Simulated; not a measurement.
## Germanium (Fd-3m, 2 atoms a cell): G0W0 under other settings

Aim: change settings of a G0W0 run on Germanium (Fd-3m, 2 atoms a cell) and see what moves.

Program: an electronic-structure code. Level of theory: G0W0 on r2SCAN, plane waves, PAW; PAW set soft_1. Results are calculated unless marked as measured.

### Step 1. Starting point

It takes space group Fd-3m (No. 227, cubic). The conventional cell has a = 5.658 Å, b = 5.658 Å, c = 5.658 Å, α = 90.00°, β = 90.00°, γ = 90.00°. Ge has 4 Ge at 2.45 Å nearest.

The cell and positions come from the Crystallography Open Database and are kept as given unless a step says otherwise.

### Step 2. The base run: 4×4×4 mesh, 102 empty bands, screening to 100 eV, PAW set soft_1 files

G0W0 replaces the xc potential by the self-energy, built once from these orbitals. Only a window of levels is corrected, while the sums run over the empty bands that the input names. This step takes PAW set soft_1 files.

Contents of input.yaml:

```yaml
crystal:
  lattice:
    - [0.0, 2.82891, 2.82891]
    - [2.82891, 0.0, 2.82891]
    - [2.82891, 2.82891, 0.0]
  atoms:
    - { symbol: Ge, position: [0.0, 0.0, 0.0] }
    - { symbol: Ge, position: [0.25, 0.25, 0.25] }
kpoints:
  mp_grid: { grid: [4, 4, 4] }
hamiltonian:
  xc: r2scan
  pseudopotentials: { kind: paw, paw: { folder: soft_1 } }
scf:
  occupations: { method: fixed }
gw:
  n_empty_bands: 102
  ecut_chi: 100
  qp_bands: [v2, c2]
  qp_kpoints: band_edges
  screening: { model: contour_deformation }
```

Started as:

```bash
$ dft run input.yaml --threads 4 --pin off --max-ram 138240MiB --backend cuda --events-out ev --progress --plain --runs-dir out --devices 1 --max-vram 26GiB
```

Numbers of over 12 decimals in the logs are rounded to 6 here.

Output:

```text
GPUs: using 1 of 1 available (devices: 1).
Engine: dft, x86_64-unknown-linux-gnu
Pseudopotentials: kind: paw
Pseudopotential: Ge, paw, valence charge 14, recommended cutoff 500 eV (meta_gga), soft_1/Ge.paw
Functional definition: r2SCAN
  parameter k0 = 0.174
  parameter k1 = 0.065
  parameter a1 = 4.9479
  exchange = r2scan_x(k0 = k0, k1 = k1, a1 = a1)
  correlation = r2scan_c
device memory: the entry about to start is reckoned to put 1.6 GiB on a device that reports 47.3 GiB free (of which the cap on the GPU budget leaves the run 26.0 GiB)
GPU FFT provider: cuFFT
GPU libraries: cuBLAS 13.8.2, cuFFT 12.4.0, cuSOLVER 12.3.4
Crystal: 2 atoms, lattice volume = 45.278 Å³
Basis set: ecut = 500 eV, 1139 PW (Γ), exchange–correlation on 120×120×120 points (64 copies of the dense FFT grid, shifted against one another)
Bands: 18, of which v1, the nominal top of the filled ones, is band 14 counted from 1 (13 counted from 0)
Symmetry: 48 space group operations
Space group: Fd-3m (ITA 227), of the structure as read, at distance tolerance 3.6e-5 Å
k-points: 8 of 64
Non-local potential: Ge, projectors of the file, l = 0: 2, l = 1: 2, l = 2: 3, l = 3: 1
PAW form: soft (Blöchl's): semilocal exchange-correlation on the pseudo side does not see the compensation charge
PAW frozen core: Ge, regenerated for the run's functional (the file was generated under x = pbe(κ = 0.804, μ = 0.219515), c = pbe(β = 0.066725))
PAW one-centre angular grid: Ge, 590 points (default); XC on 160 Gauss nodes
Initial density: superposition of atomic densities (chi_scale 0.1, normalization cell)
Initial wavefunctions: pseudopotential atomic-orbital guess
GPU buffer pool allocated for 27000 grid points (all kernels)
GPU transforms: local potential and band sums: pruned to the plane-wave sphere, on 30×30×30
Functional: x = r2scan, c = r2scan; τ floored in thin density (d = 2e-4 eV/Å³)
iter 1 solved again at ethr=2.01e-3 eV; its pass at ethr=3.10e-3 eV (dr2=5.62e-1 eV) is discarded
SCF iter   1: F=—  HF=-8605.510332 eV  |F-HF|=—  |Δ(HF+E_count)|=         —  Δρ=4.06e-2  dr2=5.63e-1  dr2_τ=5.35e-3  ethr=2.01e-3  ⟨swp⟩=1.0  Hψ=801  notcnv=0  defer=2
preconditioner: auto → none  [insulator: Δε(μ)=0.166 eV  Ē_g=24.255 eV  n_scr=14 (ndim 8)  ℏωp=29.2 eV  f_vac=0.000  ε∞_Penn≈2.4]
SCF iter   2: F=—  HF=-8605.555374 eV  |F-HF|=—  |Δ(HF+E_count)|=   4.50e-2  Δρ=2.05e-2  dr2=1.19e-1  dr2_τ=7.75e-4  ethr=2.01e-3  ⟨swp⟩=2.2  Hψ=167  notcnv=0  defer=12
SCF iter   3: F=—  HF=-8605.589074 eV  |F-HF|=—  |Δ(HF+E_count)|=   3.37e-2  Δρ=3.14e-3  dr2=1.86e-3  dr2_τ=3.71e-5  ethr=4.24e-4  ⟨swp⟩=3.1  Hψ=278  notcnv=0  defer=12
SCF iter   4: F=—  HF=-8605.587151 eV  |F-HF|=—  |Δ(HF+E_count)|=   1.92e-3  Δρ=6.81e-4  dr2=7.90e-5  dr2_τ=1.11e-6  ethr=6.64e-6  ⟨swp⟩=2.6  Hψ=283  notcnv=0  defer=12
[...]
E_paw        = -4054.272240  (= ΣΔE_a)
  E_vpaw       = -608.806322  (= ΣTr[D̂ρ^β])
  E_aug_tail   = -0.000008  (compensation charges beyond the density's cutoff)
  E_vtau       = 7.109291  (kinetic-family band-sum trace: ∫τ·v_τ [+ j·A + Jᵃ·Aᵃ] dr)
  E_ewald      = -2687.134708
  E_core_change = -2.171521  (= ΣΔE_core)
  E_smearing   = -0.000000  (= −TS)
  E_closure    = 0.000000  (closes the sum)
  Σ components = -8605.587193   (vs F -8605.587193, Δ=0.00e0)
--- Band table (eV; the first three rows and the last of 8) ---
  k-point 0: bands = [... 10 lower, -4.9129, 8.3803, 8.3803, 8.3803, 8.8302, 11.0981, 11.0981, 11.0981]
  k-point 1: bands = [... 10 lower, -4.1335, 3.5530, 7.4501, 7.4501, 9.3352, 12.2418, 12.2418, 14.4863]
  k-point 2: bands = [... 10 lower, -2.7180, 0.5189, 6.8967, 6.8967, 8.8415, 12.3728, 12.3728, 16.0328]
  k-point 7: bands = [... 10 lower, -0.7223, -0.7223, 4.3217, 4.3217, 13.0765, 13.0765, 13.4287, 13.4287]
--- G₀W₀: contour deformation, 8 samples at zero and on the imaginary axis and 2 off it, 64 q-points, 102 empty bands' worth ---
  eigenvalues of the whole cell's RPA ε∞ on this k-mesh (on a slab, of 1 + 4πα/V) = 242.5919, 242.5919, 242.5919; static W/v taken at q = 0 is 0.004122
  bands read: the sum over 116 bands ends inside a degenerate multiplet in 1 slot, whose members it reads at an even weight; the widest, k=2: bands 116 to 117 (counted from 1) at 1/2 each
  gw.qp_kpoints: band_edges: 5 of 8 stored k-points solved, in 1 pass; an edge of the gap read off the rows below is read off those points alone
    valence top: of the k-points left out ik 5 came nearest to being solved in a further pass, in band 14 (counted from 1, as in the quasiparticle table): it holds the edge there only if its correction is more favourable than any solved in that band by at least 1.576 eV; those differ by 0.017 eV
    conduction bottom: of the k-points left out ik 4 came nearest to being solved in a further pass, in band 15 (counted from 1, as in the quasiparticle table): it holds the edge there only if its correction is more favourable than any solved in that band by at least 0.956 eV; those differ by 0.485 eV
    ik  band        ε_KS         Σx   Σc(E_QP)       V_xc       Z   E_QP_lin       E_QP  E_QP is
     0    13      8.3803   -15.8980     1.0607   -14.6589  0.7768     8.2011     8.2019  root
     0    14      8.3803   -15.8980     1.0607   -14.6589  0.7768     8.2011     8.2019  root
     0    15      8.8302   -12.4360    -4.0781   -16.9275  0.7760     9.2494     9.2436  root
     0    16     11.0981    -8.2626    -4.1670   -12.5649  0.7648    11.2340    11.2334  root
     1    13      7.4501   -15.4943     1.2453   -14.0792  0.7708     7.2797     7.2804  root
     1    14      7.4501   -15.4943     1.2453   -14.0792  0.7708     7.2797     7.2804  root
     1    15      9.3352    -9.7393    -3.9542   -13.8857  0.7777     9.5284     9.5274  root
     1    16     12.2418    -8.2034    -4.4407   -12.7357  0.7696    12.3335    12.3334  root
[...]
6    13      5.1537   -15.2261     2.0708   -12.9689  0.7408     4.9661     4.9673  root
     6    14      5.1537   -15.2261     2.0708   -12.9689  0.7408     4.9661     4.9673  root
     6    15      9.3499    -7.2464    -3.8340   -11.0083  0.7858     9.2782     9.2779  root
     6    16      9.3499    -7.2464    -3.8340   -11.0083  0.7858     9.2782     9.2779  root
[key lines of the parts left out:]
SCF converged after 6 iterations
Free energy (F): -8605.587193 eV
Fermi energy:    8.380296 eV
```

The job ended after 6.2 s (1 × NVIDIA H100 80GB HBM3 (shared by 3 runs) with 4 threads of AMD EPYC 7R13 (Zen 3), shared host; peak memory 1.1 GiB).

This step gave:

```yaml
bands_summed: 116
rpa_eps_infinity_on_this_mesh_eigenvalues: 242.6, 242.6, 242.6
plane_waves_in_the_screening_matrix: 113
q_points_in_the_mesh: 64
g0w0_gap_on_the_mesh: 0.8036 eV
k_of_the_valence_top: 0, 0, 0
k_of_the_conduction_bottom: 0, 0, -0.5
starting_gap_on_the_mesh: 0.4499 eV
z_at_the_valence_top: 0.7768
z_at_the_conduction_bottom: 0.7805
least_direct_g0w0_gap_on_the_computed_points: 1.042 eV
```

The gap on the mesh goes from 0.45 eV to 0.80 eV, a correction of +0.35 eV. Between the two edge states, bare exchange in place of the xc potential would open the gap by 5.23 eV, and correlation takes back 4.89 eV.

### Step 3. Variant: plasmon pole at a typed frequency

Changes to input.yaml since step 2:

```diff
@@ -20,2 +20,3 @@
   qp_kpoints: band_edges
-  screening: { model: contour_deformation }
+  screening: { model: godby_needs }
+  plasmon_pole_fit_frequency: 40
```

Output:

```text
GPUs: using 1 of 1 available (devices: 1).
[...]
GPU FFT provider: cuFFT
GPU libraries: cuBLAS 13.8.2, cuFFT 12.4.0, cuSOLVER 12.3.4
Crystal: 2 atoms, lattice volume = 45.278 Å³
Basis set: ecut = 500 eV, 1139 PW (Γ), exchange–correlation on 120×120×120 points (64 copies of the dense FFT grid, shifted against one another)
Bands: 18, of which v1, the nominal top of the filled ones, is band 14 counted from 1 (13 counted from 0)
[... 1 set-up line as in the run before ...]
[...]
k-points: 8 of 64
[...]
GPU buffer pool allocated for 27000 grid points (all kernels)
[...]
SCF iter   6: F=-8605.587193 eV  HF=-8605.587193 eV  |F-HF|=5.53e-9  |Δ(HF+E_count)|=   1.13e-6  Δρ=4.07e-6  dr2=1.82e-9  dr2_τ=9.56e-11  ethr=3.57e-10  ⟨swp⟩=3.8  Hψ=601  notcnv=0
SCF 1 converged in 6 iterations: F = -8605.587193 eV  dr2 = 1.82e-9
[...]
NSCF: frozen V_eff on 8 k-points
[...]
G₀W₀ screening: q 1/8
[... further progress lines ...]
[...]
SCF converged after 6 iterations
Free energy (F): -8605.587193 eV
[...]
Internal energy: -8605.587193 eV  (E = F + TS)
E sigma→0 (E₀):  -8605.587193 eV
Fermi energy:    8.380296 eV
[...]
--- Band table (eV; the first three rows and the last of 8) ---
  k-point 0: bands = [... 10 lower, -4.9129, 8.3803, 8.3803, 8.3803, 8.8302, 11.0981, 11.0981, 11.0981]
  k-point 1: bands = [... 10 lower, -4.1335, 3.5530, 7.4501, 7.4501, 9.3352, 12.2418, 12.2418, 14.4863]
  k-point 2: bands = [... 10 lower, -2.7180, 0.5189, 6.8967, 6.8967, 8.8415, 12.3728, 12.3728, 16.0328]
  k-point 7: bands = [... 10 lower, -0.7223, -0.7223, 4.3217, 4.3217, 13.0765, 13.0765, 13.4287, 13.4287]
--- G₀W₀: ω_p = 40.0000 eV, 64 q-points, 102 empty bands' worth ---
[...]
GN-PPA: 239594/684627 pairs with Re ω̃² < 0 across q-mesh
[...]
0    13      8.3803   -15.8980     0.9851   -14.6589  0.8088     8.1260     8.1263  root
     0    14      8.3803   -15.8980     0.9851   -14.6589  0.8088     8.1260     8.1263  root
     0    15      8.8302   -12.4360    -4.0653   -16.9275  0.8037     9.2573     9.2564  root
     0    16     11.0981    -8.2626    -4.2147   -12.5649  0.8053    11.1858    11.1857  root
     1    13      7.4501   -15.4943     1.1616   -14.0792  0.8056     7.1964     7.1967  root
     1    14      7.4501   -15.4943     1.1616   -14.0792  0.8056     7.1964     7.1967  root
     1    15      9.3352    -9.7393    -3.9895   -13.8857  0.8083     9.4922     9.4921  root
     1    16     12.2418    -8.2034    -4.4754   -12.7357  0.8027    12.2987    12.2987  root
[...]
6    13      5.1537   -15.2261     1.9390   -12.9689  0.7950     4.8350     4.8356  root
     6    14      5.1537   -15.2261     1.9390   -12.9689  0.7950     4.8350     4.8356  root
     6    15      9.3499    -7.2464    -3.9147   -11.0083  0.8158     9.1972     9.1970  root
     6    16      9.3499    -7.2464    -3.9147   -11.0083  0.8158     9.1972     9.1970  root
```

Wall time 6.5 s (1 × NVIDIA H100 80GB HBM3 (shared by 3 runs) with 4 threads); peak memory 1.1 GiB; 9 s of CPU time.

The G0W0 gap on the mesh is 0.840 eV.

Against the base:

| setting | base | variant |
| --- | --- | --- |
| frequency model | contour deformation | plasmon pole |
| plasmon pole fit frequency | - | 40 |

| quantity | variant | base |
| --- | --- | --- |
| starting gap on the mesh | 0.450 | 0.450 |
| G0W0 gap on the mesh | 0.840 | 0.804 |
| least direct G0W0 gap on the computed points | 1.130 | 1.042 |
| Z at the valence top | 0.809 | 0.777 |
| Z at the conduction bottom | 0.810 | 0.781 |

### Step 4. Variant: larger pair-density box

Changes to input.yaml since step 3:

```diff
@@ -20,3 +20,3 @@
   qp_kpoints: band_edges
-  screening: { model: godby_needs }
-  plasmon_pole_fit_frequency: 40
+  screening: { model: contour_deformation }
+  ecutfock_ratio: 2
```

Output:

```text
GPUs: using 1 of 1 available (devices: 1).
[...]
GPU FFT provider: cuFFT
GPU libraries: cuBLAS 13.8.2, cuFFT 12.4.0, cuSOLVER 12.3.4
Crystal: 2 atoms, lattice volume = 45.278 Å³
Basis set: ecut = 500 eV, 1139 PW (Γ), exchange–correlation on 120×120×120 points (64 copies of the dense FFT grid, shifted against one another)
Bands: 18, of which v1, the nominal top of the filled ones, is band 14 counted from 1 (13 counted from 0)
[... 1 set-up line as in the run before ...]
[...]
k-points: 8 of 64
[...]
GPU buffer pool allocated for 27000 grid points (all kernels)
[...]
SCF iter   6: F=-8605.587193 eV  HF=-8605.587193 eV  |F-HF|=5.53e-9  |Δ(HF+E_count)|=   1.13e-6  Δρ=4.07e-6  dr2=1.82e-9  dr2_τ=9.56e-11  ethr=3.57e-10  ⟨swp⟩=3.8  Hψ=601  notcnv=0
SCF 1 converged in 6 iterations: F = -8605.587193 eV  dr2 = 1.82e-9
[...]
G₀W₀ screening: q 1/8
[... further progress lines ...]
[...]
SCF converged after 6 iterations
Free energy (F): -8605.587193 eV
[...]
Internal energy: -8605.587193 eV  (E = F + TS)
E sigma→0 (E₀):  -8605.587193 eV
Fermi energy:    8.380296 eV
[...]
--- Band table (eV; the first three rows and the last of 8) ---
  k-point 0: bands = [... 10 lower, -4.9129, 8.3803, 8.3803, 8.3803, 8.8302, 11.0981, 11.0981, 11.0981]
  k-point 1: bands = [... 10 lower, -4.1335, 3.5530, 7.4501, 7.4501, 9.3352, 12.2418, 12.2418, 14.4863]
  k-point 2: bands = [... 10 lower, -2.7180, 0.5189, 6.8967, 6.8967, 8.8415, 12.3728, 12.3728, 16.0328]
  k-point 7: bands = [... 10 lower, -0.7223, -0.7223, 4.3217, 4.3217, 13.0765, 13.0765, 13.4287, 13.4287]
[...]
0    13      8.3803   -15.8980     1.0607   -14.6589  0.7768     8.2011     8.2019  root
     0    14      8.3803   -15.8980     1.0607   -14.6589  0.7768     8.2011     8.2019  root
     0    15      8.8302   -12.4360    -4.0781   -16.9275  0.7760     9.2494     9.2436  root
     0    16     11.0981    -8.2626    -4.1670   -12.5649  0.7648    11.2340    11.2334  root
     1    13      7.4501   -15.4943     1.2453   -14.0792  0.7708     7.2797     7.2804  root
     1    14      7.4501   -15.4943     1.2453   -14.0792  0.7708     7.2797     7.2804  root
     1    15      9.3352    -9.7393    -3.9542   -13.8857  0.7777     9.5284     9.5274  root
     1    16     12.2418    -8.2034    -4.4407   -12.7357  0.7696    12.3335    12.3334  root
[...]
6    13      5.1537   -15.2261     2.0708   -12.9689  0.7408     4.9661     4.9673  root
     6    14      5.1537   -15.2261     2.0708   -12.9689  0.7408     4.9661     4.9673  root
     6    15      9.3499    -7.2464    -3.8340   -11.0083  0.7858     9.2782     9.2779  root
     6    16      9.3499    -7.2464    -3.8340   -11.0083  0.7858     9.2782     9.2779  root
```

Elapsed: 7.4 s, on 1 × NVIDIA H100 80GB HBM3 (shared by 3 runs) with 4 threads; peak memory 1.1 GiB; 7.1 s of CPU time.

The G0W0 gap on the mesh is 0.804 eV.

Against the base:

| setting | base | variant |
| --- | --- | --- |
| ecutfock ratio | - | 2 |

| quantity | variant | base |
| --- | --- | --- |
| starting gap on the mesh | 0.450 | 0.450 |
| G0W0 gap on the mesh | 0.804 | 0.804 |
| least direct G0W0 gap on the computed points | 1.042 | 1.042 |
| Z at the valence top | 0.777 | 0.777 |
| Z at the conduction bottom | 0.781 | 0.781 |

### Step 5. Results

```json
{
 "base": "0.80 eV, 6.2 s",
 "plasmon pole at a typed frequency": "0.84 eV, 6.5 s",
 "larger pair-density box": "0.80 eV, 7.4 s"
}
```

**Reading.** Plasmon pole at a typed frequency: the gap moves by +0.04 eV. The variant differs from the base in frequency model and plasmon pole fit frequency together, so the change can't be laid to one of them. Larger pair-density box: the gap moves by +0.00 eV. All runs here use a coarse mesh and modest cutoffs; they test settings and are not final values. The 4×4×4 mesh is coarse for this cell (its supercell is 16 Å along the shortest edge). The RPA ε∞ on it, from the r2SCAN start, is 242.59; such meshes misread the long-range screening, most where the gap is narrow. On this mesh the RPA ε∞ passes 90, more than nearly any semiconductor shows; a coarse mesh does this where one point with a narrow direct gap carries much weight. The screening is then too strong, and the G0W0 gap should not be taken as the material's. The many-body steps are scalar-relativistic: spin-orbit coupling is not in them.

[Paths, hosts, dates, memory and timing lines, banners, echoed tables and standing remarks are left out of the program output.]

[Logs are printed without paths, hosts, clocks, repeated set-up lines and the standing remarks that a program may print on its own settings, such as how far it seeks lower states.]

[Runs of the session that timed out or met a known fault of the program may be left out.]

[Cells called generated may have been cut or substituted from an entry of the Crystallography Open Database or the Materials Project.]

[Hosts, paths, dates, database ids (printed as entryN), source tags and the programs' standing remarks are cut or masked in the printed files.]
